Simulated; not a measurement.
# Self-trapping of an added hole in NaCl (Fm-3m)

Question: is an added hole in NaCl (Fm-3m) a free carrier or a small polaron? The trial puts it on one Cl atom. The model is a cell of 128 host atoms; several levels of theory are compared, with their cost.

Calculated with an electronic-structure code; plane-wave PAW DFT, PBE0 form with 0.391 exact exchange; relaxation of all atoms of a supercell at fixed charge in a uniform background; PAW set soft_1.

Report form: the programs' logs are mostly left out.

In doubt: the hybrid run may have settled on a false gap or state (step 2), so the values of those runs are not to be relied on; a hybrid run on one k-point (steps 2, 4), which bears on gaps, levels and energies.

### 1. Starting point

The cell holds 128 atoms: 64 Na and 64 Cl. Its edges and angles: a = 15.845 Å, b = 15.845 Å, c = 15.845 Å, α = 60.0°, β = 60.0°, γ = 60.0°. It derives from NaCl (space group Fm-3m). Nearest the centre at fractional (0.375, 0.625, 0.375): Cl52 at 0.00 Å, Na61 at 3.00 Å, Na91 at 3.00 Å, Na85 at 3.00 Å, Na83 at 3.00 Å, Na59 at 3.00 Å, Na53 at 3.00 Å, Cl22 at 3.96 Å. The cell carries charge +1.

Known beforehand: the electronic dielectric constant, 2.56, and the static one, 6.02, computed on the host (DFPT, PBEsol).

The cell's shortest repeat is 15.8 Å.

The centre named in tables marks the trial (one Cl atom), and distances without another origin count from it. The distances above are those of the displaced start.

### 2. Relaxation with the hole, PBE0 (α = 0.391)

Semilocal functionals spread an added carrier through self-interaction, so the relaxation is made with exact exchange mixed in. Its share α is set to 1/ε∞ of the host. A carrier doesn't trap itself from the perfect lattice, where equivalent sites compete, so the atoms around the trial site start displaced and the spin starts there. The total moment is locked to that of one carrier.

Contents of qp1_M1_trap.hrelax_smeared/input.yaml:

```yaml
crystal:
  lattice:
    - [0.0, 11.2038409, 11.2038409]
    - [11.2038409, 0.0, 11.2038409]
    - [11.2038409, 11.2038409, 0.0]
  atoms:
    - { symbol: Na, position: [0.0, 0.0, 0.0] }
    - { symbol: Cl, position: [0.125, 0.125, 0.125] }
[... 11 atom lines left out ...]
    - { symbol: Cl, position: [0.125, 0.375, 0.625] }
[... 5 atom lines left out ...]
    - { symbol: Cl, position: [0.125, 0.625, 0.375] }
[... 1 atom line left out ...]
    - { symbol: Cl, position: [0.125, 0.625, 0.625] }
[... 3 atom lines left out ...]
    - { symbol: Cl, position: [0.125, 0.875, 0.125] }
[... 1 atom line left out ...]
    - { symbol: Cl, position: [0.125, 0.875, 0.375] }
    - { symbol: Na, position: [0.0, 0.75, 0.5] }
    - { symbol: Cl, position: [0.125, 0.875, 0.625] }
[... 2 atom lines left out ...]
    - { symbol: Na, position: [0.25, 0.0, 0.0] }
[... 1 atom line left out ...]
    - { symbol: Na, position: [0.25, 0.0, 0.25] }
[... 8 atom lines left out ...]
    - { symbol: Cl, position: [0.375, 0.375, 0.375] }
    - { symbol: Na, position: [0.25, 0.25, 0.5] }
    - { symbol: Cl, position: [0.375, 0.375, 0.625] }
    - { symbol: Na, position: [0.25, 0.25, 0.75] }
[... 2 atom lines left out ...]
    - { symbol: Cl, position: [0.375, 0.625, 0.125] }
    - { symbol: Na, position: [0.25, 0.5, 0.25] }
    - { symbol: Cl, position: [0.375, 0.625, 0.375], spin: 1.0 }
    - { symbol: Na, position: [0.241074, 0.491074, 0.508926] }
    - { symbol: Cl, position: [0.375, 0.625, 0.625] }
    - { symbol: Na, position: [0.25, 0.5, 0.75] }
[... 2 atom lines left out ...]
    - { symbol: Cl, position: [0.375, 0.875, 0.125] }
    - { symbol: Na, position: [0.241074, 0.758926, 0.241074] }
    - { symbol: Cl, position: [0.375, 0.875, 0.375] }
    - { symbol: Na, position: [0.241074, 0.758926, 0.508926] }
[... 3 atom lines left out ...]
    - { symbol: Na, position: [0.5, 0.0, 0.0] }
[... 1 atom line left out ...]
    - { symbol: Na, position: [0.5, 0.0, 0.25] }
[... 6 atom lines left out ...]
    - { symbol: Cl, position: [0.625, 0.375, 0.125] }
    - { symbol: Na, position: [0.5, 0.25, 0.25] }
    - { symbol: Cl, position: [0.625, 0.375, 0.375] }
    - { symbol: Na, position: [0.5, 0.25, 0.5] }
    - { symbol: Cl, position: [0.625, 0.375, 0.625] }
    - { symbol: Na, position: [0.5, 0.25, 0.75] }
[... 2 atom lines left out ...]
    - { symbol: Cl, position: [0.625, 0.625, 0.125] }
    - { symbol: Na, position: [0.508926, 0.491074, 0.241074] }
    - { symbol: Cl, position: [0.625, 0.625, 0.375] }
    - { symbol: Na, position: [0.508926, 0.491074, 0.508926] }
[... 1 atom line left out ...]
    - { symbol: Na, position: [0.5, 0.5, 0.75] }
[... 1 atom line left out ...]
    - { symbol: Na, position: [0.5, 0.75, 0.0] }
    - { symbol: Cl, position: [0.625, 0.875, 0.125] }
    - { symbol: Na, position: [0.508926, 0.758926, 0.241074] }
[... 1 atom line left out ...]
    - { symbol: Na, position: [0.5, 0.75, 0.5] }
[... 15 atom lines left out ...]
    - { symbol: Na, position: [0.75, 0.25, 0.5] }
[... 3 atom lines left out ...]
    - { symbol: Na, position: [0.75, 0.5, 0.0] }
[... 1 atom line left out ...]
    - { symbol: Na, position: [0.75, 0.5, 0.25] }
[... 1 atom line left out ...]
    - { symbol: Na, position: [0.75, 0.5, 0.5] }
[... 3 atom lines left out ...]
    - { symbol: Na, position: [0.75, 0.75, 0.0] }
[... 6 atom lines left out ...]
    - { symbol: Cl, position: [0.875, 0.875, 0.875] }
  host:
    repeats: [4, 4, 4]
    atoms:
      - { symbol: Na, position: [0.0, 0.0, 0.0] }
      - { symbol: Cl, position: [0.5, 0.5, 0.5] }
total_charge: 1
basis:
  ecutwfc: 420
  xc_grid: 2
hamiltonian:
  xc: { preset: pbe0, exx: 0.391 }
  pseudopotentials: { kind: paw, paw: { folder: soft_1 } }
kpoints:
  mp_grid: { grid: [1, 1, 1] }
magnetization:
  spin_polarized: true
  initial_magnetization: 1
  spin_locking: { lock_magnetization: hard }
scf:
  occupations: { method: fermi_dirac, width: 0.01 }
  max_iter: 100
output:
  forces: true
  charged_corrections:
    epsilon: 2.56
    static_epsilon: 6.02
    defect_position: [0.375, 0.625, 0.375]
relax:
  f_tol: 0.03
  max_steps: 45
  random_displacement: { amplitude: 0.02, seed: 6362 }
checkpoint:
  write: "../qp1_M1_trap.hrelax_smeared.run"
  compress: false
  write_wavefunctions: true
  write_every: 100000
```

Started as:

```sh
$ dft run input.yaml --threads 32 --pin off --max-ram 84787MiB --backend cuda --events-out ev --progress --plain --runs-dir out --max-vram 78GiB
```

It took 9.7 min on 1 × NVIDIA GB200 with 32 threads of Arm Neoverse V2, shared host; peak memory 4 GiB.

Relaxation path:

```csv
step,energy less that of the first step (eV),largest force component (eV/Å)
1,0.0000,0.2386
2,-0.2624,0.0857
3,-0.2911,0.0252
4,-0.2963,0.0239
5,-0.3028,0.0498
6,-0.3333,0.2624
7,-0.4148,0.4592
8,-0.5014,0.2897
9,-0.6625,0.4690
10,-0.6751,0.2601
11,-0.7557,0.1561
12,-0.7676,0.1175
13,-0.7721,0.0258
14,-0.7721,0.0259
```

The atoms that moved most (Å, from the sites as typed, ahead of the random displacement):

```csv
atom,dx,dy,dz,length
Cl52,0.469,-0.003,-0.473,0.666
Cl22,-0.467,-0.003,0.469,0.662
Na61,0.094,0.000,0.302,0.317
Na53,-0.298,0.000,-0.100,0.314
Na31,0.172,0.000,0.027,0.174
Na23,-0.029,-0.001,-0.170,0.173
Na85,0.047,-0.102,-0.049,0.122
Na59,0.047,0.101,-0.049,0.122
```

The moves above count from the input, in which the atoms at the trial site were already displaced.

Neighbours of the ideal centre at the end:

```csv
atom,distance (Å)
Cl52,0.665
Na85,2.900
Na59,2.901
Na83,2.971
Na91,2.974
Na61,3.110
Na53,3.114
Cl22,3.298
```

Among the atoms that came to bonding distance: Cl22–Cl52 2.63 Å (from 3.96).

Largest moments: 0.42 μB on Cl22, 0.42 μB on Cl52 and 0.00 μB on Cl120. The sizes of the moments in the atoms' spheres add to about 0.9 μB, shared by 2.1 atoms in effect, 98 % of it within 3.2 Å of the largest: the carrier is localised at or next to the trial site.

### 3. The states that it is compared with

Its energy has a meaning only beside the cell without the carrier and the carrier left in the undistorted cell, under the same functional.

Times on 1 × NVIDIA GB200 with 32 threads of Arm Neoverse V2, shared host:

```csv
charge,start,kind,largest moment on one atom (μB),time
0,ideal sites,relaxation,-,16 s
+1,ideal sites,"single point, state in doubt",0.01,35 s
```

Distances from Cl22, which holds the largest moment, without and with the hole:

```csv
atom,without (Å),with (Å),change (Å)
Cl52,3.96,2.63,-1.33
Na61,2.80,2.74,-0.06
Na53,2.80,2.74,-0.06
Na55,2.80,2.96,0.16
Na31,2.80,3.47,0.67
Na23,2.80,3.47,0.67
Na29,2.80,2.96,0.16
```

The hole binds Cl22 and Cl52 into a pair, 3.96 Å apart without it and 2.63 Å with it.

### 4. States in the gap, PBE0 (α = 0.391)

A single point on the relaxed atoms asks for the levels and how far each is spread.

Contents of qp1_M1_trap.hyb/input.yaml:

```yaml
crystal:
  checkpoint: "../qp1_M1_trap.hrelax_smeared.run"
  host: checkpoint
total_charge: 1
basis:
  ecutwfc: 420
  xc_grid: 2
hamiltonian:
  xc: { preset: pbe0, exx: 0.391 }
  pseudopotentials: { kind: paw, paw: { folder: soft_1 } }
kpoints:
  mp_grid: { grid: [1, 1, 1] }
magnetization:
  spin_polarized: true
  initial_magnetization: 1
  spin_locking: { lock_magnetization: hard }
scf:
  occupations: { method: fermi_dirac, width: 0.01 }
  max_iter: 100
output:
  forces: true
  charged_corrections:
    epsilon: 2.56
    static_epsilon: 6.02
    defect_position: [0.375, 0.625, 0.375]
  eigenvalues: true
  eigenstates: { localisation: true }
  efg: {}
checkpoint:
  read: "../qp1_M1_trap.hrelax_smeared.run"
  write: "../qp1_M1_trap.hyb.run"
  compress: false
  write_wavefunctions: true
  write_every: 100000
```

Elapsed: 35 s, on 1 × NVIDIA GB200 with 32 threads; peak memory 3.7 GiB.

States next to the filling edge at the first k-point, on the run's own zero (eigenstates.tsv). The participation number counts the atoms that a state is spread over, of 128; bands count from 0.

```csv
spin,band,energy (eV),occupation,participation,largest share on,share
down,505,-1.098,1.00,29.5,Cl86,0.06
down,506,-1.097,1.00,31.7,Cl124,0.06
down,507,-1.093,1.00,34.9,Cl108,0.04
down,508,-0.966,1.00,54.5,Cl72,0.03
down,509,-0.964,1.00,61.3,Cl80,0.03
down,510,-0.962,1.00,57.9,Cl66,0.03
down,511,2.705,0.00,2.4,Cl22,0.46
down,512,7.495,0.00,120.4,Na91,0.01
down,513,8.888,0.00,57.4,Cl52,0.04
down,514,8.924,0.00,56.6,Na23,0.05
down,515,9.007,0.00,79.7,Cl30,0.02
up,506,-1.098,1.00,30.0,Cl86,0.06
up,507,-1.097,1.00,31.7,Cl124,0.06
up,508,-1.093,1.00,34.9,Cl108,0.04
up,509,-0.964,1.00,55.8,Cl72,0.03
up,510,-0.964,1.00,61.0,Cl80,0.03
up,511,-0.963,1.00,57.3,Cl66,0.03
up,512,7.487,0.00,119.1,Na91,0.02
up,513,8.831,0.00,44.4,Na91,0.06
up,514,8.848,0.00,51.3,Cl22,0.06
up,515,9.001,0.00,79.3,Cl30,0.02
up,516,9.021,0.00,78.0,Na121,0.03
```

Under PBE0 form with 0.391 exact exchange at the zone centre alone, the highest filled state is spin down, spread over 58 of 128 atoms, and the lowest empty one, 3.67 eV above it, is spin down, spread over 2 of 128 atoms.

The largest moments in the atoms' spheres: Cl22 0.42, Cl52 0.42, Cl120 0.00, Cl82 0.00, Cl126 0.00, Cl50 0.00 μB.

Isotropic hyperfine couplings from the contact spin densities (Fermi contact term with core polarisation, no dipolar part), the largest:

```csv
atom,isotope,distance from the centre (Å),contact spin density (e/Å³),A (MHz)
Cl52,35Cl,0.66,1.23,79.9
Cl22,35Cl,3.30,1.23,79.7
Na53,23Na,3.11,-0.0212,-3.7
Na61,23Na,3.11,-0.0211,-3.7
Na29,23Na,4.85,-0.00428,-0.8
Na59,23Na,2.90,-0.00423,-0.7
Na85,23Na,2.90,-0.00417,-0.7
Na55,23Na,4.86,-0.00416,-0.7
Cl28,35Cl,3.99,-0.00873,-0.6
Cl20,35Cl,3.99,-0.00871,-0.6
```

Uncorrected and at zero smearing, the relaxed cell lies 0.96 eV below the carrier in the undistorted cell.

This is not yet the binding energy: the image correction is missing, and with exact exchange at one k-point the spread carrier of the reference is itself shifted by a finite-cell term.

### 5. Placing the level against the band edges

A charged cell interacts with its images and has another zero of potential than the host, so place-levels corrects and aligns it with a run of the defect-free crystal.

Contents of levels.hyb.yaml:

```yaml
host:
  run: host.hyb.run
states: [qp1_M1_trap.hyb.run, q0_ideal.hyb.run]
geometry_from:
  qp1_M1_trap.hyb.run: qp1_M1_trap.hrelax_smeared.run
  q0_ideal.hyb.run: q0_ideal.hrelax.run
chemical_potentials: {}
```

Started as:

```sh
$ dft place-levels levels.hyb.yaml -- --threads 32 --pin off --max-ram 84787MiB --backend cuda --max-vram 78GiB
```

The job ended after 0.25 s (32 threads).

Counted from the neutral cell, this state lies 0.89 eV below a free hole at the valence top.

### 6. Koopmans check

With the atoms held, the hole is filled again. If the energy is linear in the filling of the trapped state, its one-particle level equals the difference of the two total energies; the miss tells whether the cure for self-interaction is too weak or too strong.

Contents of vertical.hyb.yaml:

```yaml
host:
  run: host.hyb.run
states: [qp1_M1_trap.hyb.run, q0_ideal.hyb.run]
geometry_from:
  qp1_M1_trap.hyb.run: qp1_M1_trap.hrelax_smeared.run
  q0_ideal.hyb.run: q0_ideal.hrelax.run
  qp1_M1_trap.hyb.at_q0.run: qp1_M1_trap.hrelax_smeared.run
chemical_potentials: {}
epsilon: 2.56
static_epsilon: 6.02
vertical:
  - { from: qp1_M1_trap.hyb.run, to: qp1_M1_trap.hyb.at_q0.run, alignment: { sites: { defect_position: [0.375, 0.625, 0.375] } } }
```

Started as:

```sh
$ dft place-levels vertical.hyb.yaml -- --threads 32 --pin off --max-ram 84787MiB --backend cuda --max-vram 78GiB
```

Elapsed: 0.49 s, on 32 threads.

For the trial state:

```csv
vertical level from total energies (eV),its correction (eV),one-particle level at charge +1 (eV),at charge 0 (eV)
3.40,0.09,3.21,3.57
```

All above the valence top and corrected for the images. The level at charge +1 misses the vertical level by 0.19 eV, less than the image corrections that enter it (-0.48 eV on the one-particle level, 0.09 eV on the vertical one), so the test is rough.

### 7. Relaxing again with PBEsol

The relaxed structure is now handed to a plain semilocal functional and relaxed again, to see what is left without exact exchange or U. The start is the structure of PBE0 (α = 0.391).

Contents of qp1_M1_trap.semirelax/input.yaml:

```yaml
crystal:
  checkpoint: "../qp1_M1_trap.hrelax_smeared.run"
  host: checkpoint
total_charge: 1
basis:
  ecutwfc: 420
  xc_grid: 2
hamiltonian:
  xc: pbesol
  pseudopotentials: { kind: paw, paw: { folder: soft_1 }, xc_functional: pbe }
kpoints:
  mp_grid: { grid: [1, 1, 1] }
magnetization:
  spin_polarized: true
  initial_magnetization: 1
  spin_locking: { lock_magnetization: hard }
scf:
  occupations: { method: fermi_dirac, width: 0.01 }
  max_iter: 100
output:
  forces: true
  charged_corrections:
    epsilon: 2.56
    static_epsilon: 6.02
    defect_position: [0.375, 0.625, 0.375]
relax:
  f_tol: 0.02
  max_steps: 60
  escape_saddle: false
checkpoint:
  read: "../qp1_M1_trap.hrelax_smeared.run"
  write: "../qp1_M1_trap.semirelax.run"
  compress: false
  write_wavefunctions: true
  write_every: 100000
```

Started as:

```sh
$ dft run input.yaml --threads 32 --pin off --max-ram 84787MiB --backend cuda --events-out ev --progress --plain --runs-dir out --max-vram 78GiB
```

Run time: 11 s. Hardware: 1 × NVIDIA GB200 with 32 threads; peak memory 3.5 GiB; 42 s of CPU time.

The relaxation took 7 steps and gained 0.52 eV.

From the single point at the end of this step. The sizes of the moments in the atoms' spheres add to about 0.9 μB, shared by more than 30 atoms in effect: the carrier has spread out.

No level is given here: the program refused to align this charged cell with the host.

### 8. Atoms held, PBE0 (α = 0.1)

With the atoms held, the share of exact exchange is changed, to see how the carrier and its level follow it.

Contents of qp1_M1_trap.hyb2/input.yaml:

```yaml
crystal:
  checkpoint: "../qp1_M1_trap.hrelax_smeared.run"
  host: checkpoint
total_charge: 1
basis:
  ecutwfc: 420
  xc_grid: 2
hamiltonian:
  xc: { preset: pbe0, exx: 0.1 }
  pseudopotentials: { kind: paw, paw: { folder: soft_1 } }
kpoints:
  mp_grid: { grid: [1, 1, 1] }
magnetization:
  spin_polarized: true
  initial_magnetization: 1
  spin_locking: { lock_magnetization: hard }
scf:
  occupations: { method: fermi_dirac, width: 0.01 }
  max_iter: 100
output:
  forces: true
  charged_corrections:
    epsilon: 2.56
    static_epsilon: 6.02
    defect_position: [0.375, 0.625, 0.375]
  eigenvalues: true
  eigenstates: { localisation: true }
  efg: {}
checkpoint:
  read: "../qp1_M1_trap.hrelax_smeared.run"
  write: "../qp1_M1_trap.hyb2.run"
  compress: false
  write_wavefunctions: true
  write_every: 100000
```

It took 37 s on 1 × NVIDIA GB200 with 32 threads; peak memory 3.5 GiB; 3.8 min of CPU time.

Largest moments: 0.40 μB on Cl22, 0.40 μB on Cl52 and 0.00 μB on Cl120. The sizes of the moments in the atoms' spheres add to about 0.8 μB, shared by 2.2 atoms in effect, 96 % of it within 3.2 Å of the largest: the carrier is localised at or next to the trial site.

Uncorrected, this state lies 0.23 eV above the carrier in the undistorted cell, so it isn't favoured at this level.

The energy against the free carrier goes from -0.89 eV (PBE0 (α = 0.391)) to 0.42 eV, and the gap from 8.50 to 6.02 eV.

### 9. All levels of theory side by side

```csv
level of theory,atoms,gap (eV),atoms that share the moment,localised,energy against the free hole (eV),Koopmans miss (eV),time for the trial state
PBE0 (α = 0.391) †,relaxed,8.50,2.1,yes,-0.89,-0.19,10 min
PBEsol,relaxed,-,more than 30,no,-,-,17 s
PBE0 (α = 0.1) †,held,6.02,2.2,yes,0.42,-1.36,37 s
```

† Here the hybrid relaxation or its single point carries a warning about the state that it reached (a narrow gap in its semilocal warm-up or between frontier levels), so a lower state with the carrier may exist.

### 10. Results

* carrier localised (PBEsol): no
* state found, lowest state in doubt (PBE0 (α = 0.391)): localised

In words: With PBE0 (α = 0.391) the hole is localised, shared by Cl22 and Cl52, and lies 0.89 eV below the free carrier: a stable small polaron at this level. The hybrid relaxation or its single point carries a warning about the state that it reached (a narrow gap in its semilocal warm-up or between frontier levels), so a lower state with the carrier may exist; the numbers describe the state found. The hole binds Cl22 and Cl52 into a pair, 3.96 Å apart without it and 2.63 Å with it (PBE0 (α = 0.391)). The answer hangs on the method: localised after relaxing with PBE0 (α = 0.391), spread with PBEsol. Semilocal functionals favour spread carriers, so their answer alone decides nothing. PBE0 (α = 0.391) meets the Koopmans condition for the level at charge +1 within 0.19 eV, which is inside the error of levels at one k-point in a cell of this size. A relaxation step took 41 s with PBE0 (α = 0.391) and 1.6 s with PBEsol. The point with the carrier in the undistorted cell ran without the search for lower states. One trial site was relaxed, so another site or form can lie lower. What this leaves open: no wide search over starts, one cell size, no temperature.

[Logs are printed without paths, hosts, clocks, repeated set-up lines and the standing remarks that a program may print on its own settings, such as how far it seeks lower states.]

[Hosts, paths, dates, database ids (printed as entryN), source tags and the programs' standing remarks are cut or masked in the printed files.]

[For some hosts the program warned that the k-mesh of the response run may be too coarse for force constants and the static dielectric constant; such warnings are not shown here.]
